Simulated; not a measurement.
## BaFe2S4: which magnetic order is lowest

Aim: find out whether BaFe2S4 carries moments, and which collinear order costs least.

Program: an electronic-structure code. Level of theory: PBEsol with U = 4.5 eV on Fe d; plane-wave spin-polarised DFT, collinear, default PAW files, self-consistent single point. Results are calculated unless marked as measured.

### Step 1. The starting structure

It takes space group I4/m (No. 87, tetragonal). The conventional cell has a = 7.651 Å, b = 7.651 Å, c = 5.086 Å, α = 90.00°, β = 90.00°, γ = 90.00°. Ba has 12 S at 3.30 to 3.57 Å nearest. Nearest to Fe lie 4 S at 2.14 Å. Nearest to S lie 2 Fe at 2.14 Å and 3 Ba at 3.30 to 3.57 Å. Farther neighbours and most contacts between anions are not listed.

### Step 2. Start 1: ferro ++

The density is converged from the given moments; the state reached depends on that start.

All moments start parallel, the simplest order.

input.yaml reads:

```yaml
crystal:
  lattice:
    - [-3.825469, 3.825469, 2.542929]
    - [3.825469, -3.825469, 2.542929]
    - [3.825469, 3.825469, -2.542929]
  atoms:
    - { symbol: Ba, position: [0.0, 0.0, 0.0] }
    - { symbol: Fe, position: [0.25, 0.75, 0.5], spin: 4.0 }
    - { symbol: Fe, position: [0.75, 0.25, 0.5], spin: 4.0 }
    - { symbol: S, position: [0.613964, 0.806698, 0.420662] }
    - { symbol: S, position: [0.806698, 0.386036, 0.192734] }
    - { symbol: S, position: [0.193302, 0.613964, 0.807266] }
    - { symbol: S, position: [0.386036, 0.193302, 0.579338] }
magnetization:
  spin_polarized: true
kpoints:
  mp_grid: { grid: [6, 6, 6] }
hamiltonian:
  xc: pbesol
  hubbard:
    sites: [{ species: Fe, l: d, u_eff: 4.5 }]
    projectors: ortho-atomic
scf:
  occupations: { method: fermi_dirac, width: 0.02 }
checkpoint:
  write: ground.run
  compress: false
  write_wavefunctions: false
  write_every: 100000
```

Run with:

```
> dft run input.yaml --threads 4 --pin off --max-ram 8192MiB --backend cpu --events-out ev --progress --plain --runs-dir out
```

Numbers of over 12 decimals in the logs are rounded to 6 here.

Log:

```text
Engine: dft, aarch64-unknown-linux-gnu
Pseudopotentials: kind: paw
Pseudopotential: Ba, paw, valence charge 10, recommended cutoff 420 eV (normal), Ba.paw
Pseudopotential: Fe, paw, valence charge 16, recommended cutoff 420 eV (normal), Fe.paw
Pseudopotential: S, paw, valence charge 6, recommended cutoff 420 eV (normal), S.paw
Functional definition: PBEsol
  exchange = pbesol_x
  correlation = pbesol_c
Crystal: 7 atoms, lattice volume = 148.855 Å³
Basis set: ecut = 420 eV, 2869 PW (Γ)
Bands: 45, of which v1, the nominal top of the filled ones, is band 33 counted from 1 (32 counted from 0)
Symmetry: 8 space group operations
Space group: I4/m (ITA 87), of the structure as read, at distance tolerance 5.3e-5 Å
Magnetic group: BNS 87.75 (UNI 735), of the structure as read, at distance tolerance 5.3e-5 Å
k-points: 36 of 216
Non-local potential: Ba, projectors of the file, l = 0: 3, l = 1: 2, l = 2: 2, l = 3: 2
Non-local potential: Fe, projectors of the file, l = 0: 3, l = 1: 2, l = 2: 3, l = 3: 1
Non-local potential: S, projectors of the file, l = 0: 2, l = 1: 2, l = 2: 2
PAW form: soft (Blöchl's): semilocal exchange-correlation on the pseudo side does not see the compensation charge
PAW frozen core: Ba, regenerated for the run's functional, and the local potential with it (the file was generated under x = pbe(κ = 0.804, μ = 0.219515), c = pbe(β = 0.066725))
PAW frozen core: Fe, regenerated for the run's functional, and the local potential with it (the file was generated under x = pbe(κ = 0.804, μ = 0.219515), c = pbe(β = 0.066725))
PAW frozen core: S, regenerated for the run's functional, and the local potential with it (the file was generated under x = pbe(κ = 0.804, μ = 0.219515), c = pbe(β = 0.066725))
PAW one-centre angular grid: Ba, 194 points (default); XC on 64 Gauss nodes
PAW one-centre angular grid: Fe, 590 points (default); XC on 64 Gauss nodes
PAW one-centre angular grid: S, 110 points (default); XC on 64 Gauss nodes
Initial density: superposition of atomic densities (chi_scale 0.1, normalization cell, long waves kept (reshape's long-wave potential 0.01 eV rms))
Starting moments: Σ|m| = 8 μB on 2 of 7 sites
Initial wavefunctions: pseudopotential atomic-orbital guess
Functional: x = pbesol(κ = 0.804, μ = 0.123457), c = pbesol(β = 0.046)
SCF iter   1: F=—  HF=-18298.936187 eV  |F-HF|=—  |Δ(HF+E_count)|=         —  Δρ=2.70e-2 (↑1.96e-2 ↓2.70e-2)  dr2=3.41e0  dr2_m=1.55e-1  M=8.693 μB ∫|m|=8.715 μB  β_m=1.00  ethr=3.10e-3  ⟨swp⟩=10.6  Hψ=16551  notcnv=0
preconditioner: auto → Kerker (q_TF=auto, 2.382 Å⁻¹)  [metal: Δε(μ)=0.001 eV  Ē_g=9.721 eV  σ=0.020 eV  W_gap=0.01  n_scr=36 (ndim 8)  ℏωp=21.1 eV  f_vac=0.000  D(μ)=7.15/eV (n_scr^D=62)]
spin=Collinear: Kerker preconditioning applied to the charge; magnetization (m = ρ↑ − ρ↓) channel mixes plain (no charge-response kernel on spin).
SCF iter   2: F=—  HF=-18299.051431 eV  |F-HF|=—  |Δ(HF+E_count)|=   1.15e-1  Δρ=1.74e-2 (↑1.45e-2 ↓1.74e-2)  dr2=1.60e0  dr2_m=1.16e-1  M=8.136 μB ∫|m|=8.236 μB  β_m=0.30  ethr=3.10e-3  ⟨swp⟩=2.5  Hψ=4478  notcnv=0  defer=307
SCF iter   3: F=—  HF=-18299.032407 eV  |F-HF|=—  |Δ(HF+E_count)|=   1.90e-2  Δρ=1.52e-2 (↑1.33e-2 ↓1.52e-2)  dr2=9.81e-1  dr2_m=1.45e-1  M=7.881 μB ∫|m|=8.025 μB  β_m=0.30  ethr=2.42e-3  ⟨swp⟩=2.5  Hψ=3579  notcnv=0  defer=307
SCF iter   4: F=—  HF=-18298.894616 eV  |F-HF|=—  |Δ(HF+E_count)|=   1.38e-1  Δρ=1.29e-2 (↑1.29e-2 ↓5.91e-3)  dr2=5.65e-1  dr2_m=2.64e-2  M=8.061 μB ∫|m|=8.200 μB  β_m=0.30  ethr=1.49e-3  ⟨swp⟩=3.7  Hψ=6316  notcnv=0  defer=297
SCF iter   5: F=—  HF=-18298.927802 eV  |F-HF|=—  |Δ(HF+E_count)|=   3.32e-2  Δρ=1.65e-2 (↑9.02e-3 ↓1.65e-2)  dr2=1.87e-1  dr2_m=2.01e-1  M=7.412 μB ∫|m|=7.638 μB  β_m=0.30  ethr=8.56e-4  ⟨swp⟩=2.6  Hψ=4925  notcnv=0  defer=302
SCF iter   6: F=—  HF=-18299.026435 eV  |F-HF|=—  |Δ(HF+E_count)|=   9.86e-2  Δρ=1.05e-2 (↑1.05e-2 ↓8.30e-3)  dr2=2.07e-2  dr2_m=1.16e-1  M=7.359 μB ∫|m|=7.606 μB  β_m=0.30  ethr=2.84e-4  ⟨swp⟩=2.8  Hψ=5256  notcnv=0  defer=303
SCF iter   7: F=—  HF=-18299.118919 eV  |F-HF|=—  |Δ(HF+E_count)|=   9.25e-2  Δρ=1.57e-2 (↑9.76e-3 ↓1.57e-2)  dr2=1.08e-1  dr2_m=2.17e-1  M=6.915 μB ∫|m|=7.250 μB  β_m=0.30  ethr=3.14e-5  ⟨swp⟩=3.3  Hψ=5571  notcnv=0  defer=303
SCF iter   8: F=—  HF=-18299.232420 eV  |F-HF|=—  |Δ(HF+E_count)|=   1.14e-1  Δρ=1.80e-2 (↑9.69e-3 ↓1.80e-2)  dr2=2.28e-1  dr2_m=2.51e-1  M=6.567 μB ∫|m|=6.991 μB  β_m=0.30  ethr=3.14e-5  ⟨swp⟩=2.2  Hψ=4806  notcnv=0  defer=303
SCF iter   9: F=—  HF=-18299.385888 eV  |F-HF|=—  |Δ(HF+E_count)|=   1.53e-1  Δρ=2.50e-2 (↑9.85e-3 ↓2.50e-2)  dr2=7.21e-1  dr2_m=3.74e-1  M=6.062 μB ∫|m|=6.633 μB  β_m=0.30  ethr=3.14e-5  ⟨swp⟩=2.5  Hψ=3816  notcnv=0  defer=303
SCF iter  10: F=—  HF=-18299.582524 eV  |F-HF|=—  |Δ(HF+E_count)|=   1.97e-1  Δρ=2.39e-2 (↑6.31e-3 ↓2.39e-2)  dr2=9.50e-1  dr2_m=2.49e-1  M=6.000 μB ∫|m|=6.545 μB  β_m=0.30  ethr=3.14e-5  ⟨swp⟩=2.5  Hψ=4415  notcnv=0  defer=303
[...]
spin-set hold released at iteration 13 (site moments contracting): the magnetisation degrees of freedom join the quasi-Newton model from the next iteration; the mixer history was flushed
SCF iter  14: F=—  HF=-18299.708848 eV  |F-HF|=—  |Δ(HF+E_count)|=   8.20e-3  Δρ=5.26e-3 (↑4.57e-3 ↓5.26e-3)  dr2=1.83e-2  dr2_m=2.40e-2  M=6.000 μB ∫|m|=6.516 μB  β_m=0.44  ethr=3.14e-5  ⟨swp⟩=3.0  Hψ=6684  notcnv=0  defer=306
SCF iter  15: F=—  HF=-18299.736479 eV  |F-HF|=—  |Δ(HF+E_count)|=   2.76e-2  Δρ=4.33e-3 (↑1.85e-3 ↓4.33e-3)  dr2=1.43e-2  dr2_m=1.10e-2  M=6.000 μB ∫|m|=6.496 μB  β_m=0.45  ethr=2.77e-5  ⟨swp⟩=2.4  Hψ=5436  notcnv=0  defer=306
SCF iter  16: F=—  HF=-18299.758476 eV  |F-HF|=—  |Δ(HF+E_count)|=   2.20e-2  Δρ=1.78e-3 (↑1.46e-3 ↓1.78e-3)  dr2=2.37e-3  dr2_m=2.42e-3  M=6.000 μB ∫|m|=6.480 μB  β_m=0.83  ethr=2.17e-5  ⟨swp⟩=2.7  Hψ=5124  notcnv=0  defer=306
SCF iter  17: F=—  HF=-18299.765802 eV  |F-HF|=—  |Δ(HF+E_count)|=   7.33e-3  Δρ=4.59e-4 (↑3.80e-4 ↓4.59e-4)  dr2=7.68e-4  dr2_m=2.50e-5  M=6.000 μB ∫|m|=6.452 μB  β_m=0.91  ethr=3.59e-6  ⟨swp⟩=2.5  Hψ=6171  notcnv=0  defer=306
SCF iter  18: F=—  HF=-18299.765859 eV  |F-HF|=—  |Δ(HF+E_count)|=   5.77e-5  Δρ=1.50e-4 (↑6.62e-5 ↓1.50e-4)  dr2=6.44e-5  dr2_m=4.15e-6  M=6.000 μB ∫|m|=6.451 μB  β_m=0.96  ethr=1.16e-6  ⟨swp⟩=2.3  Hψ=4343  notcnv=0  defer=306
SCF iter  19: F=—  HF=-18299.765878 eV  |F-HF|=—  |Δ(HF+E_count)|=   1.85e-5  Δρ=4.64e-5 (↑3.65e-5 ↓4.64e-5)  dr2=6.25e-6  dr2_m=3.92e-7  M=6.000 μB ∫|m|=6.451 μB  β_m=0.98  ethr=9.75e-8  ⟨swp⟩=2.0  Hψ=4148  notcnv=0  defer=306
SCF iter  20: F=—  HF=-18299.765883 eV  |F-HF|=—  |Δ(HF+E_count)|=   5.52e-6  Δρ=2.02e-5 (↑1.17e-5 ↓2.02e-5)  dr2=1.20e-6  dr2_m=9.99e-8  M=6.000 μB ∫|m|=6.451 μB  β_m=0.99  ethr=9.47e-9  ⟨swp⟩=2.0  Hψ=4208  notcnv=0  defer=306
SCF iter  21: F=—  HF=-18299.765885 eV  |F-HF|=—  |Δ(HF+E_count)|=   1.66e-6  Δρ=8.40e-6 (↑2.34e-6 ↓8.40e-6)  dr2=4.83e-8  dr2_m=2.95e-8  M=6.000 μB ∫|m|=6.451 μB  β_m=0.99  ethr=1.52e-10  ⟨swp⟩=2.4  Hψ=9153  notcnv=0
SCF iter  22: F=—  HF=-18299.765885 eV  |F-HF|=—  |Δ(HF+E_count)|=   4.65e-7  Δρ=6.55e-6 (↑3.78e-6 ↓6.55e-6)  dr2=1.71e-7  dr2_m=3.68e-9  M=6.000 μB ∫|m|=6.451 μB  β_m=1.00  ethr=7.32e-11  ⟨swp⟩=3.0  Hψ=8152  notcnv=0
SCF iter  23: F=-18299.765885 eV  HF=-18299.765885 eV  |F-HF|=4.30e-9  |Δ(HF+E_count)|=   1.20e-8  Δρ=8.73e-7 (↑8.73e-7 ↓8.20e-7)  dr2=5.14e-9  dr2_m=7.58e-11  M=6.000 μB ∫|m|=6.451 μB  ethr=7.32e-11  ⟨swp⟩=1.0  Hψ=7702  notcnv=0
SCF 1 converged in 23 iterations: F = -18299.765885 eV  dr2 = 5.14e-9
  greatest PAW one-centre occupation: 1.003 electrons in one spin orbital (limit 2), on the Fe atom at site 2 (counted from 0), in its partial waves of l = 1
SCF converged after 23 iterations
Magnetization: 6.0000 μB (36.0000 up, 30.0000 down)
Absolute magnetization: 6.4535 μB (∫|ρ↑−ρ↓|, with the PAW one-centre terms)
Spin contamination: 0.3265 ħ² per cell (⟨S²⟩ above its minimum at these occupations)
Per-site moments (μB) at R_I (Å): [(0.033347, 1.362540), (2.636609, 0.881260), (2.636609, 0.881260), (-0.00657964, 0.881260), (-0.00657964, 0.881260), (-0.00657964, 0.881260), (-0.00657964, 0.881260)]
Free energy (F): -18299.765885 eV
Harris-Foulkes:  -18299.765885 eV  (|F-HF|=4.30e-9)
Internal energy: -18299.763296 eV  (E = F + TS)
E sigma→0 (E₀):  -18299.764591 eV
Entropy (-TS):   -0.002589 eV (-0.370 meV/atom)
Fermi energy:    8.230697 eV
--- Per-component energies (eV) ---
  E_band       = -796.023981
  E_kinetic    = 1298.587352
  E_local      = -8844.568056  (includes V_loc(G=0)·N_el)
  E_nonlocal   = 620.087340
  E_hartree    = 3796.537349
  E_xc         = -786.032213
  E_vxc        = -788.450345  (∫ρ·V_xc dr)
  E_hubbard    = 5.119973  (on-site DFT+U / exact-exchange correction)
  E_vhub       = -20.072530  (the Hubbard potential's part of the band-sum identity)
  E_paw        = -10149.769154  (= ΣΔE_a)
  E_vpaw       = -654.692223  (= ΣTr[D̂ρ^β])
  E_aug_tail   = 0.001756  (compensation charges beyond the density's cutoff)
  E_ewald      = -4240.485278
  E_core_change = 0.757634  (= ΣΔE_core)
  E_smearing   = -0.002589  (= −TS)
  E_closure    = -0.000000  (closes the sum)
  Σ components = -18299.765885   (vs F -18299.765885, Δ=0.00e0)
Occupation matrices written to <dir>
```

Wall time 15 s (4 threads of Arm Neoverse V2, shared host); peak memory 0.81 GiB.

The column dr2 measures how far the density is from self-consistency, as an energy; F and HF (Harris–Foulkes) agree once it is small.

Site moment by atom:

```tsv
atom	site moment (μB)
Ba1	0.03
Fe2	2.64
Fe3	2.64
S4	-0.01
S5	-0.01
S6	-0.01
S7	-0.01
```

The run ends ferromagnetic, with moments up to 2.64 μB.

### Step 3. Run 2 (antiferro +−)

Opposed moments come next; the k mesh has the same density, so that energies compare.

To compare like with like, the orbital state of the lowest run so far is carried over.

input.yaml reads:

```yaml
crystal:
  lattice:
    - [-3.825469, 3.825469, 2.542929]
    - [3.825469, -3.825469, 2.542929]
    - [3.825469, 3.825469, -2.542929]
  atoms:
    - { symbol: Ba, position: [0.0, 0.0, 0.0] }
    - { symbol: Fe, position: [0.25, 0.75, 0.5], spin: 4.0 }
    - { symbol: Fe, position: [0.75, 0.25, 0.5], spin: -4.0 }
    - { symbol: S, position: [0.613964, 0.806698, 0.420662] }
    - { symbol: S, position: [0.806698, 0.386036, 0.192734] }
    - { symbol: S, position: [0.193302, 0.613964, 0.807266] }
    - { symbol: S, position: [0.386036, 0.193302, 0.579338] }
magnetization:
  spin_polarized: true
kpoints:
  mp_grid: { grid: [6, 6, 6] }
hamiltonian:
  xc: pbesol
  hubbard:
    occupation_matrices:
      a1_more:
        matrix:
          - [0.9736, 0.0, 0.0, 0.0, 0.0]
          - [0.0, 0.945, 0.0, 0.0, 0.0]
          - [0.0, 0.0, 0.945, 0.0, 0.0]
          - [0.0, 0.0, 0.0, 0.9676, 0.0415]
          - [0.0, 0.0, 0.0, 0.0415, 0.9184]
      a1_less:
        matrix:
          - [0.6492, 0.0, 0.0, 0.0, 0.0]
          - [0.0, 0.2527, 0.0, 0.0, 0.0]
          - [0.0, 0.0, 0.2527, 0.0, 0.0]
          - [0.0, 0.0, 0.0, 0.2527, -0.2576]
          - [0.0, 0.0, 0.0, -0.2576, 0.5791]
      a2_more:
        matrix:
          - [0.9736, 0.0, 0.0, 0.0, 0.0]
          - [0.0, 0.945, 0.0, 0.0, 0.0]
          - [0.0, 0.0, 0.945, 0.0, 0.0]
          - [0.0, 0.0, 0.0, 0.9676, 0.0415]
          - [0.0, 0.0, 0.0, 0.0415, 0.9184]
      a2_less:
        matrix:
          - [0.6492, 0.0, 0.0, 0.0, 0.0]
          - [0.0, 0.2527, 0.0, 0.0, 0.0]
          - [0.0, 0.0, 0.2527, 0.0, 0.0]
          - [0.0, 0.0, 0.0, 0.2527, -0.2576]
          - [0.0, 0.0, 0.0, -0.2576, 0.5791]
    sites:
      - { site: 1, l: d, u_eff: 4.5, starting_ns: [{ spin: up, occupation_matrix: a1_more }, { spin: down, occupation_matrix: a1_less }] }
      - { site: 2, l: d, u_eff: 4.5, starting_ns: [{ spin: up, occupation_matrix: a2_less }, { spin: down, occupation_matrix: a2_more }] }
    projectors: ortho-atomic
scf:
  occupations: { method: fermi_dirac, width: 0.02 }
  lower_state_search: "off"
checkpoint:
  write: ground.run
  compress: false
  write_wavefunctions: false
  write_every: 100000
```

Log:

```text
[...]
Crystal: 7 atoms, lattice volume = 148.855 Å³
Basis set: ecut = 420 eV, 2869 PW (Γ)
Bands: 45, of which v1, the nominal top of the filled ones, is band 33 counted from 1 (32 counted from 0)
Symmetry: 4 space group operations
[...]
k-points: 36 of 216 (time reversal used)
[...]
Starting moments: Σ|m| = 8 μB on 2 of 7 sites
Starting magnetic order: antiferromagnet; an inversion exchanges its spin sublattices: spin-degenerate at every k-point
[...]
SCF iter   1: F=—  HF=-18300.291061 eV  |F-HF|=—  |Δ(HF+E_count)|=         —  Δρ=3.30e-2 (↑3.30e-2 ↓3.30e-2)  dr2=2.58e0  dr2_m=1.11e0  M=0.000 μB ∫|m|=6.543 μB  β_m=0.30  ethr=3.10e-3  ⟨swp⟩=6.9  Hψ=14337  notcnv=0  defer=133
[...]
spin=Collinear: Resta preconditioning applied to the charge; magnetization (m = ρ↑ − ρ↓) channel mixes plain (no charge-response kernel on spin).
SCF iter   2: F=—  HF=-18300.150533 eV  |F-HF|=—  |Δ(HF+E_count)|=   1.41e-1  Δρ=2.33e-2 (↑2.33e-2 ↓2.33e-2)  dr2=1.45e0  dr2_m=5.00e-1  M=0.000 μB ∫|m|=6.684 μB  β_m=0.30  ethr=3.10e-3  ⟨swp⟩=2.2  Hψ=4257  notcnv=0  defer=444
[...]
SCF iter  19: F=-18300.557901 eV  HF=-18300.557902 eV  |F-HF|=8.54e-8  |Δ(HF+E_count)|=   6.18e-8  Δρ=6.23e-6 (↑2.40e-6 ↓6.23e-6)  dr2=9.44e-8  dr2_m=8.33e-9  M=0.000 μB ∫|m|=6.930 μB  ethr=1.52e-10  ⟨swp⟩=13.5  Hψ=15723  notcnv=0
SCF 1 converged in 19 iterations: F = -18300.557901 eV  dr2 = 9.44e-8
[...]
SCF converged after 19 iterations
Magnetization: 0.0000 μB (33.0000 up, 33.0000 down)
Absolute magnetization: 6.9418 μB (∫|ρ↑−ρ↓|, with the PAW one-centre terms)
[...]
Per-site moments (μB) at R_I (Å): [(-6.754694131070377e-7, 1.362540), (2.965853, 0.881260), (-2.965804, 0.881260), (-9.629128640171283e-6, 0.881260), (-9.62912864062407e-6, 0.881260), (-9.629128640868512e-6, 0.881260), (-9.629128640839435e-6, 0.881260)]
Free energy (F): -18300.557901 eV
[...]
Internal energy: -18300.557901 eV  (E = F + TS)
E sigma→0 (E₀):  -18300.557901 eV
Fermi energy:    8.609182 eV
[...]
--- Specified on-site occupations, and those of the state reported ---
  electrons in the specified blocks: 13.4720 specified, 13.3109 found
  site 1 (l=d) ↓: largest change of an orbital's occupation 0.3994; electrons 1.9864 specified, 1.7980 found; spectral distance 0.3545
  site 2 (l=d) ↑: largest change of an orbital's occupation 0.3994; electrons 1.9864 specified, 1.7981 found; spectral distance 0.3545
[...]
Occupation matrices written to <dir>
```

Run time: 21 s. Hardware: 4 threads; peak memory 0.76 GiB; 83 s of CPU time.

Site moment by atom:

```tsv
atom	site moment (μB)
Ba1	0.00
Fe2	2.97
Fe3	-2.97
S4	0.00
S5	0.00
S6	0.00
S7	0.00
```

The run ends antiferromagnetic, with moments up to 2.97 μB, 113 meV an atom below the first run in free energy.

### Step 4. Run 3 (antiferro q=(1/2,1/2,1/2) +−−+)

Wavevectors q are in fractions of the reciprocal vectors of the first cell as typed.

The shells start from the occupation matrices of the lowest run so far, in the hope that the orders share one orbital state.

The cell is doubled to 14 atoms to hold this order.

input.yaml reads:

```yaml
crystal:
  lattice:
    - [-7.650938, 7.650938, 5.085858]
    - [0.0, 0.0, 5.085858]
    - [0.0, 7.650938, 0.0]
  atoms:
    - { symbol: Ba, position: [0.0, 0.0, 0.0] }
    - { symbol: Ba, position: [0.5, 0.0, 0.0] }
    - { symbol: Fe, position: [0.5, 0.75, 0.5], spin: 4.0 }
    - { symbol: Fe, position: [0.0, 0.75, 0.5], spin: -4.0 }
    - { symbol: Fe, position: [0.0, 0.25, 0.5], spin: -4.0 }
    - { symbol: Fe, position: [0.5, 0.25, 0.5], spin: 4.0 }
    - { symbol: S, position: [0.693302, 0.806698, 0.420662] }
    - { symbol: S, position: [0.193302, 0.806698, 0.420662] }
    - { symbol: S, position: [0.113964, 0.386036, 0.192734] }
    - { symbol: S, position: [0.613964, 0.386036, 0.192734] }
    - { symbol: S, position: [0.386036, 0.613964, 0.807266] }
    - { symbol: S, position: [0.886036, 0.613964, 0.807266] }
    - { symbol: S, position: [0.806698, 0.193302, 0.579338] }
    - { symbol: S, position: [0.306698, 0.193302, 0.579338] }
magnetization:
  spin_polarized: true
kpoints:
  mp_grid: { grid: [3, 6, 6] }
hamiltonian:
  xc: pbesol
  hubbard:
    occupation_matrices:
      a1_more:
        matrix:
          - [0.9629, 0.0, 0.0, 0.0, 0.0]
          - [0.0, 0.9737, 0.0, 0.0, 0.0]
          - [0.0, 0.0, 0.9737, 0.0, 0.0]
          - [0.0, 0.0, 0.0, 0.9837, 0.0163]
          - [0.0, 0.0, 0.0, 0.0163, 0.9632]
      a1_less:
        matrix:
          - [0.2498, 0.0, 0.0, 0.0, 0.0]
          - [0.0, 0.4445, 0.0, 0.0, 0.0]
          - [0.0, 0.0, 0.4445, 0.0, 0.0]
          - [0.0, 0.0, 0.0, 0.2506, -0.1598]
          - [0.0, 0.0, 0.0, -0.1598, 0.4085]
      a2_more:
        matrix:
          - [0.9629, 0.0, 0.0, 0.0, 0.0]
          - [0.0, 0.9737, 0.0, 0.0, 0.0]
          - [0.0, 0.0, 0.9737, 0.0, 0.0]
          - [0.0, 0.0, 0.0, 0.9837, 0.0163]
          - [0.0, 0.0, 0.0, 0.0163, 0.9632]
      a2_less:
        matrix:
          - [0.2498, 0.0, 0.0, 0.0, 0.0]
          - [0.0, 0.4445, 0.0, 0.0, 0.0]
          - [0.0, 0.0, 0.4445, 0.0, 0.0]
          - [0.0, 0.0, 0.0, 0.2507, -0.1598]
          - [0.0, 0.0, 0.0, -0.1598, 0.4086]
    sites:
      - { site: 2, l: d, u_eff: 4.5, starting_ns: [{ spin: up, occupation_matrix: a1_more }, { spin: down, occupation_matrix: a1_less }] }
      - { site: 3, l: d, u_eff: 4.5, starting_ns: [{ spin: up, occupation_matrix: a1_less }, { spin: down, occupation_matrix: a1_more }] }
      - { site: 4, l: d, u_eff: 4.5, starting_ns: [{ spin: up, occupation_matrix: a2_less }, { spin: down, occupation_matrix: a2_more }] }
      - { site: 5, l: d, u_eff: 4.5, starting_ns: [{ spin: up, occupation_matrix: a2_more }, { spin: down, occupation_matrix: a2_less }] }
    projectors: ortho-atomic
scf:
  occupations: { method: fermi_dirac, width: 0.02 }
  lower_state_search: "off"
checkpoint:
  write: ground.run
  compress: false
  write_wavefunctions: false
  write_every: 100000
```

Log:

```text
[...]
Free energy (F): -36599.175052 eV
[...]
Internal energy: -36599.154176 eV  (E = F + TS)
E sigma→0 (E₀):  -36599.164614 eV
Entropy (-TS):   -0.020876 eV (-1.491 meV/atom)
Fermi energy:    8.250837 eV
[...]
--- Specified on-site occupations, and those of the state reported ---
  electrons in the specified blocks: 26.6208 specified, 26.9799 found
[...]
Occupation matrices written to <dir>
[key lines of the parts left out:]
SCF converged after 20 iterations
Magnetization: 0.0000 μB (66.0000 up, 66.0000 down)
```

The job ended after 29 s (4 threads; peak memory 1.4 GiB).

Site moment by atom:

```tsv
atom	site moment (μB)
Ba1	0.00
Ba2	0.00
Fe3	2.58
Fe4	-2.58
Fe5	-2.58
Fe6	2.58
S7	0.01
S8	-0.01
S9	-0.01
S10	0.01
S11	0.01
S12	-0.01
S13	-0.01
S14	0.01
```

The program warns that the typed orbital occupations were not kept in this run.

The run ends antiferromagnetic, with moments up to 2.58 μB, 25.5 meV an atom above the first run in free energy.

[end of part 1 of 2]

[Logs and program files are shortened in this print: banners, set-up blocks, solver, clock and traceback lines can be left out without a mark of their own.]

[Logs are printed without paths, hosts, clocks, repeated set-up lines and the standing remarks that a program may print on its own settings, such as how far it seeks lower states.]

[Hosts, paths, dates, database ids (printed as entryN), source tags and the programs' standing remarks are cut or masked in the printed files.]

[Where a cell is said to come from a database of computed structures, the database is the Materials Project.]
